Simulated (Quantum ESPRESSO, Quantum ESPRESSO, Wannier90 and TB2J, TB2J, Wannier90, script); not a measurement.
# VS2: a test of exchange couplings that could not be completed

Aim: exchange couplings of VS2 from a Wannier model, and a test of them on the energies of other orders.

Main program and level: Quantum ESPRESSO, Wannier90 and TB2J; PBE with U = 3.2 eV on V, plane waves, collinear spins.

### Step 1. Starting point

The structure is trigonal, space group P-3m1 (No. 164). Conventional cell: a = 3.270 Å, b = 3.270 Å, c = 5.933 Å, α = 90.00°, β = 90.00°, γ = 120.00°. V has 6 S at 2.36 Å nearest. Nearest to S lie 3 V at 2.36 Å. Farther neighbours and most contacts between anions are not listed.

The cell is taken from the Materials Project. The cell comes from a database of computed structures and need not be a phase that has been made.

### Step 2. Self-consistent run

Isotropic couplings come from the two spin channels of a collinear state, so this run has no spin–orbit coupling. It also sets the energy scale for the windows.

Starting order: parallel moments.

scf.in

```
&control
  calculation = 'scf', prefix = 'w', outdir = './tmp', pseudo_dir = './pseudo'
/
&system
  ibrav = 0, nat = 3, ntyp = 2
  ecutwfc = 71
  occupations = 'smearing', smearing = 'fd', degauss = 0.003675
  nbnd = 21
  nspin = 2
  starting_magnetization(1) = 0.231
/
&electrons
  conv_thr = 1e-09, mixing_beta = 0.1, mixing_mode = 'plain', electron_maxstep = 100
/
CELL_PARAMETERS angstrom
 3.26966523 0.00000000 0.00000000
 -1.63483261 2.83161315 0.00000000
 0.00000000 0.00000000 5.93307177
ATOMIC_SPECIES
 V 1.0 V.upf
 S 1.0 S.upf
ATOMIC_POSITIONS crystal
 V 0.00000000 0.00000000 0.00000000
 S 0.66666667 0.33333333 0.76062333
 S 0.33333333 0.66666667 0.23937667
K_POINTS automatic
 5 5 3 0 0 0
HUBBARD ortho-atomic
 U V-3d 3.2
```

Started as:

```
> OMP_NUM_THREADS=1 mpirun -n 4 pw.x -nk 4 -in scf.in > scf.out
```

Numbers of over 12 decimals in the logs are rounded to 6 here.

The program printed:

```text
[excerpt: banner, timings and solver notes left out]
Program PWSCF v.7.5 starts
     bravais-lattice index     =            0
     lattice parameter (alat)  =       6.1788  a.u.
     unit-cell volume          =     370.6922 (a.u.)^3
     number of atoms/cell      =            3
     number of atomic types    =            2
     number of electrons       =        25.00
     number of Kohn-Sham states=           21
     kinetic-energy cutoff     =      71.0000  Ry
     charge density cutoff     =     284.0000  Ry
     scf convergence threshold =      1.0E-09
     mixing beta               =       0.1000
     number of iterations used =            8  plain     mixing
     Exchange-correlation= PBE
                           (   1   4   3   4   0   0   0)
     Hubbard projectors: ortho-atomic
     Hubbard parameters of DFT+U (Dudarev formulation) in eV:
     U(V-3d) =  3.2000
     Internal variables: lda_plus_u =T, lda_plus_u_kind = 0
     Internal variables: orbital_resolved =F, hub_pot_fix =F, apply_U = F
     celldm(1)=   6.178772  celldm(2)=   0.000000  celldm(3)=   0.000000
     celldm(4)=   0.000000  celldm(5)=   0.000000  celldm(6)=   0.000000
     crystal axes: (cart. coord. in units of alat)
               a(1) = (   1.000000   0.000000   0.000000 )
               a(2) = (  -0.500000   0.866025   0.000000 )
               a(3) = (   0.000000   0.000000   1.814581 )
     reciprocal axes: (cart. coord. in units 2 pi/alat)
               b(1) = (  1.000000  0.577350 -0.000000 )
               b(2) = (  0.000000  1.154701  0.000000 )
               b(3) = (  0.000000 -0.000000  0.551091 )
     PseudoPot. # 1 for V  read from file:
     ./pseudo/V.upf
     Pseudo is Norm-conserving + core correction, Zval = 13.0
     Generated using ONCVPSP code by D. R. Hamann
     PseudoPot. # 2 for S  read from file:
     ./pseudo/S.upf
     Pseudo is Norm-conserving + core correction, Zval =  6.0
     Generated using ONCVPSP code by D. R. Hamann
     atomic species   valence    mass     pseudopotential
     V                13.00     1.00000     V ( 1.00)
     S                 6.00     1.00000     S ( 1.00)
     Starting magnetic structure
     atomic species   magnetization
     V               0.231
     S               0.000
     12 Sym. Ops., with inversion, found
[... cut ...]
     5.1932   5.5006   5.8705   6.6004  10.4351  10.7005  11.0659  11.8651
    12.2394  16.1182  16.5808  17.4704  17.9489
          k = 0.2000 0.5774 0.0000 (  3728 PWs)   bands (ev):
   -55.6163 -29.6293 -29.5795 -29.2451  -3.9972  -3.9677   3.0661   3.8730
     4.9145   5.2186   5.5889   5.6930  10.5816  10.9112  11.4866  11.8891
    12.0192  15.0889  16.8911  17.5401  18.0546
          k = 0.2000 0.5774 0.1837 (  3754 PWs)   bands (ev):
   -55.6164 -29.6293 -29.5795 -29.2451  -4.0209  -3.9350   3.0509   3.6134
     4.8917   5.1883   5.7176   6.0552  10.3476  11.0595  11.4440  11.7677
    12.4574  15.1032  16.2841  17.0091  17.6556
          k = 0.0000 0.2309-0.1837 (  3754 PWs)   bands (ev):
   -55.6244 -29.5678 -29.5370 -29.2619  -5.4534  -4.5641   3.9257   4.6546
     5.8095   6.0164   6.7665   7.3704  10.1275  10.9671  11.0034  11.6430
    11.9593  16.4702  16.5230  17.8210  18.4633
          k = 0.0000 0.4619-0.1837 (  3759 PWs)   bands (ev):
   -55.6180 -29.6327 -29.5521 -29.2490  -4.3629  -4.1466   3.0171   3.6168
     5.4987   5.6815   5.9098   6.7796   9.5878  11.0662  11.5033  12.2692
    12.7422  14.2288  15.6024  16.0855  17.6212
     the Fermi energy is     8.1991 ev
!    total energy              =    -191.71257159 Ry
     estimated scf accuracy    <          9.2E-10 Ry
     smearing contrib. (-TS)   =      -0.00105580 Ry
     internal energy E=F+TS    =    -191.71151579 Ry
     The total energy is F=E-TS. E is the sum of the following terms:
     one-electron contribution =    -114.54950692 Ry
     hartree contribution      =      65.95107620 Ry
     xc contribution           =     -35.61946597 Ry
     ewald contribution        =    -107.71793824 Ry
     Hubbard energy            =       0.22431914 Ry
     total magnetization       =     1.14 Bohr mag/cell
     absolute magnetization    =     2.24 Bohr mag/cell
     convergence has been achieved in  39 iterations
     XML data file, charge density, pseudopotentials, collected wavefunctions
     Called by init_run:
     Called by electrons:
     Called by c_bands:
     Called by *egterg:
     Called by h_psi:
                                        0.00s GPU  (     698 calls)
     General routines
     Parallel routines
     Hubbard U routines
=------------------------------------------------------------------------------=
   JOB DONE.
=------------------------------------------------------------------------------=
=------------------------------------------------------------------------------=
   JOB DONE.
=------------------------------------------------------------------------------=
```

Elapsed: 19 s, on 4 MPI ranks of AMD EPYC 9R14 (Zen 4), shared host.

Numbers from this step:

```yaml
fermi_energy: 8.199 eV
magnetization: 1.14 μB
absolute_magnetization: 2.24 μB
```

Spin moment in the sphere by atom:

| atom | spin moment in the sphere (μB) |
| --- | --- |
| V1 | 1.41 |
| S2 | -0.22 |
| S3 | -0.22 |

The run ends ferromagnetic, in the typed pattern.

### Step 3. States on the Wannier mesh

This interface needs every point of a uniform mesh, without symmetry, and many empty states for the outer window.

nscf.in

```
&control
  calculation = 'nscf', prefix = 'w', outdir = './tmp', pseudo_dir = './pseudo', verbosity = 'low'
/
&system
  ibrav = 0, nat = 3, ntyp = 2
  ecutwfc = 71
  occupations = 'smearing', smearing = 'fd', degauss = 0.003675
  nbnd = 27
  nspin = 2
  starting_magnetization(1) = 0.231
  nosym = .true., noinv = .true.
/
&electrons
  conv_thr = 1e-09, mixing_beta = 0.1, mixing_mode = 'plain', electron_maxstep = 100, diago_full_acc = .true.
/
CELL_PARAMETERS angstrom
 3.26966523 0.00000000 0.00000000
 -1.63483261 2.83161315 0.00000000
 0.00000000 0.00000000 5.93307177
ATOMIC_SPECIES
 V 1.0 V.upf
 S 1.0 S.upf
ATOMIC_POSITIONS crystal
 V 0.00000000 0.00000000 0.00000000
 S 0.66666667 0.33333333 0.76062333
 S 0.33333333 0.66666667 0.23937667
K_POINTS crystal
75
 0.0000000000 0.0000000000 0.0000000000 0.01333333
 0.0000000000 0.0000000000 0.3333333333 0.01333333
 0.0000000000 0.0000000000 0.6666666667 0.01333333
 ... (the rest of the uniform mesh)
HUBBARD ortho-atomic
 U V-3d 3.2
```

Started as:

```
> OMP_NUM_THREADS=1 mpirun -n 4 pw.x -nk 4 -in nscf.in > nscf.out
```

The program printed:

```text
[excerpt: banner, timings and solver notes left out]
[banner, memory and clock lines left out]
     bravais-lattice index     =            0
     lattice parameter (alat)  =       6.1788  a.u.
     unit-cell volume          =     370.6922 (a.u.)^3
     number of atoms/cell      =            3
     number of atomic types    =            2
     number of electrons       =        25.00
     number of Kohn-Sham states=           27
     kinetic-energy cutoff     =      71.0000  Ry
     charge density cutoff     =     284.0000  Ry
[...]
0.000  0.110  0.000 -0.000  0.185
     Number of occupied Hubbard levels =    3.7150
     Atomic wfc used for Hubbard projectors are orthogonalized
     Starting wfcs are   18 randomized atomic wfcs +    9 random wfcs
     Band Structure Calculation
     End of band structure calculation
     Number of k-points >= 100: set verbosity='high' to print the bands.
     the Fermi energy is     8.1991 ev
     (compare with:     8.1991 eV, computed in scf)
     XML data file, pseudopotentials, collected wavefunctions
                                        0.00s GPU  (    1789 calls)
     Hubbard U routines
     Hubbard U routines
```

The job ended after 30 s (4 MPI ranks).

### Step 4. The interface to Wannier90, spin up

Overlaps and projections are written for Wannier90; the same call with spin_component = 'down' serves the other channel.

pw2wan.in

```
&inputpp
  outdir = './tmp', prefix = 'w', seedname = 'w_up'
  write_mmn = .true., write_amn = .true., spin_component = 'up'
/
```

Started as:

```
> OMP_NUM_THREADS=1 mpirun -n 4 pw2wannier90.x -in pw2wan.in > pw2wannier90_up.out
```

The program printed:

```text
[excerpt: banner, timings and solver notes left out]
[banner, memory and clock lines left out]
     Reading nscf_save data
     ./tmp/w.save/
     IMPORTANT: XC functional enforced from input :
     Exchange-correlation= PBE
                           (   1   4   3   4   0   0   0)
     Any further DFT definition will be discarded
     Please, verify this is what you really want
     Reading collected, re-writing distributed wavefunctions
      Spin CASE ( up )
  Wannier mode is: standalone
  -----------------
  *** Reading nnkp
  -----------------
[...]
[... cut ...]
   -0.000005    0.577353    0.434374  1  2  1    1.000000
   -0.000005    0.577353    0.434374  1  3  1    1.000000
  Reading data about k-point neighbours
  All neighbours are found
  Opening pp-files
  *** Compute  A projections
  Number of local k points =      150
  AMN calculated
  ---------------
  *** Compute  M
  ---------------
  Number of local k points =      150
  MMN calculated
  *** Orbital terms are not computed
  *** SHC terms are not computed
  ----------------
  *** Write bands
  ----------------
  *** Plot info is not printed
  *** Parity info is not printed
  ------------
  *** Stop pp
  ------------
     Internal routines:
     Internal routines:
```

Elapsed: 9.4 s, on 4 MPI ranks; 36 s of CPU time.

### Step 5. Wannier90, spin up

The subspace is chosen for smoothness across the zone with the frozen states kept; with no localisation steps the functions are the projections of the trial orbitals on that subspace.

w_up.win

```
num_wann = 14
num_bands = 23
exclude_bands = 1-4
dis_win_max = 21.45
dis_froz_max = 11.2
dis_num_iter = 200
dis_conv_tol = 1e-7
dis_mix_ratio = 0.8
num_iter = 0
conv_tol = 1e-6
conv_window = 4
num_print_cycles = 50
guiding_centres = true
write_hr = true
write_xyz = true
begin projections
f=0.000000,0.000000,0.000000:s;d
f=0.666667,0.333333,0.760623:s;p
f=0.333333,0.666667,0.239377:s;p
end projections
begin unit_cell_cart
ang
 3.26966523 0.00000000 0.00000000
 -1.63483261 2.83161315 0.00000000
 0.00000000 0.00000000 5.93307177
end unit_cell_cart
begin atoms_frac
V 0.00000000 0.00000000 0.00000000
S 0.66666667 0.33333333 0.76062333
S 0.33333333 0.66666667 0.23937667
end atoms_frac
mp_grid = 5 5 3
begin kpoints
 0.0000000000 0.0000000000 0.0000000000
 0.0000000000 0.0000000000 0.3333333333
 0.0000000000 0.0000000000 0.6666666667
 ... (the rest of the uniform mesh)
end kpoints
```

Started as:

```
> OMP_NUM_THREADS=1 mpirun -n 4 wannier90.x w_up > wannier90_up.out
```

The program printed:

```text
[excerpt: banners, tables of k-points and intermediate centres left out]
                                    SYSTEM
                                    ------
                              Lattice Vectors (Ang)
                    a_1     3.269665   0.000000   0.000000
                    a_2    -1.634833   2.831613   0.000000
                    a_3     0.000000   0.000000   5.933072
                   Unit Cell Volume:      54.93091  (Ang^3)
                        Reciprocal-Space Vectors (Ang^-1)
                    b_1     1.921660   1.109471  -0.000000
[...]
 All done: wannier90 exiting
```

Wannier90's subspace iteration was stopped at its cap, which is common practice; the check of the interpolation is the first test of the model.

This step gave:

```yaml
gauge_invariant_spread: 13.85 Å²
diagonal_spread: 0.2744 Å²
off_diagonal_spread: 5.839 Å²
total_spread: 19.96 Å²
```

Interpolated by postw90 (geninterp) along a path through the zone, the model misses the run's bands near the Fermi energy by 14 meV r.m.s. (70 meV at most).

### Step 6. Wannier90, spin down

w_dn.win is the same file as w_up.win; the overlaps are those of the other spin channel.

Started as:

```
> OMP_NUM_THREADS=1 mpirun -n 4 wannier90.x w_dn > wannier90_dn.out
```

The program printed:

```text
[excerpt: banners, tables of k-points and intermediate centres left out]
                                    SYSTEM
                                    ------
                              Lattice Vectors (Ang)
                    a_1     3.269665   0.000000   0.000000
                    a_2    -1.634833   2.831613   0.000000
                    a_3     0.000000   0.000000   5.933072
                   Unit Cell Volume:      54.93091  (Ang^3)
                        Reciprocal-Space Vectors (Ang^-1)
                    b_1     1.921660   1.109471  -0.000000
[...]
 All done: wannier90 exiting
```

Wannier90's subspace iteration was stopped at its cap, which is common practice; the check of the interpolation is the first test of the model.

Read from the output:

| Item | Value |
| --- | --- |
| gauge-invariant spread | 14.04 Å² |
| diagonal spread | 0.3820 Å² |
| off-diagonal spread | 5.841 Å² |
| total spread | 20.26 Å² |

Interpolated by postw90 (geninterp) along a path through the zone, the model misses the run's bands near the Fermi energy by 7.4 meV r.m.s. (24 meV at most).

### Step 7. Couplings by TB2J

Started as:

```
> OMP_NUM_THREADS=1 wann2J.py --posfile POSCAR --efermi 8.1991 --kmesh 9 9 5 --elements V --prefix_up w_up --prefix_down w_dn --emin -15.5 --nz 60 --rcut 8 --np 1 --output_path TB2J_results > tb2j.out
```

The program printed:

```text
TB2J version 0.9.22
Copyright (C) 2018-2026  TB2J group.
This software is distributed with the 2-Clause BSD License, without any warranty. For more details, see the LICENSE file delivered with this software.
Reading atomic structure from file ./POSCAR.
Reading Wannier90 hamiltonian: spin up.
Reading Wannier90 hamiltonian: spin down.
Starting to calculate exchange.
Using CPU for calculation.
starting to prepare eigenvalues and eigenvectors for 405 k-points...
Finished preparing eigenvalues and eigenvectors.
starting to prepare eigenvalues and eigenvectors for 405 k-points...
Finished preparing eigenvalues and eigenvectors.
A gap is found at -14.816765, set emin to it.
Green's function Calculation started.
All calculation finished. The results are in TB2J_results directory.
```

The first shells as TB2J gives them (meV; mean, least and largest), not tested:

| pair | distance (Å) | pairs | mean | least | largest |
| --- | --- | --- | --- | --- | --- |
| V-V | 3.270 | 6 | 10.2 | 8.71 | 11.0 |
| V-V | 5.663 | 6 | 1.53 | 1.47 | 1.59 |
| V-V | 5.933 | 2 | 1.13 | 1.13 | 1.13 |
| V-V | 6.539 | 6 | 1.23 | 0.931 | 1.38 |

(Continued in part 2 of 2.)

[Logs and program files are shortened in this print: banners, set-up blocks, solver, clock and traceback lines can be left out without a mark of their own.]

[Logs are printed without paths, hosts, clocks, repeated set-up lines and the standing remarks that a program may print on its own settings, such as how far it seeks lower states.]

[Hosts, paths, dates, database ids (printed as entryN), source tags and the programs' standing remarks are cut or masked in the printed files.]

[Where a cell is said to come from a database of computed structures, the database is the Materials Project.]

[Lattice constants of own cells that a recipe calls measured were typed without a cited source.]
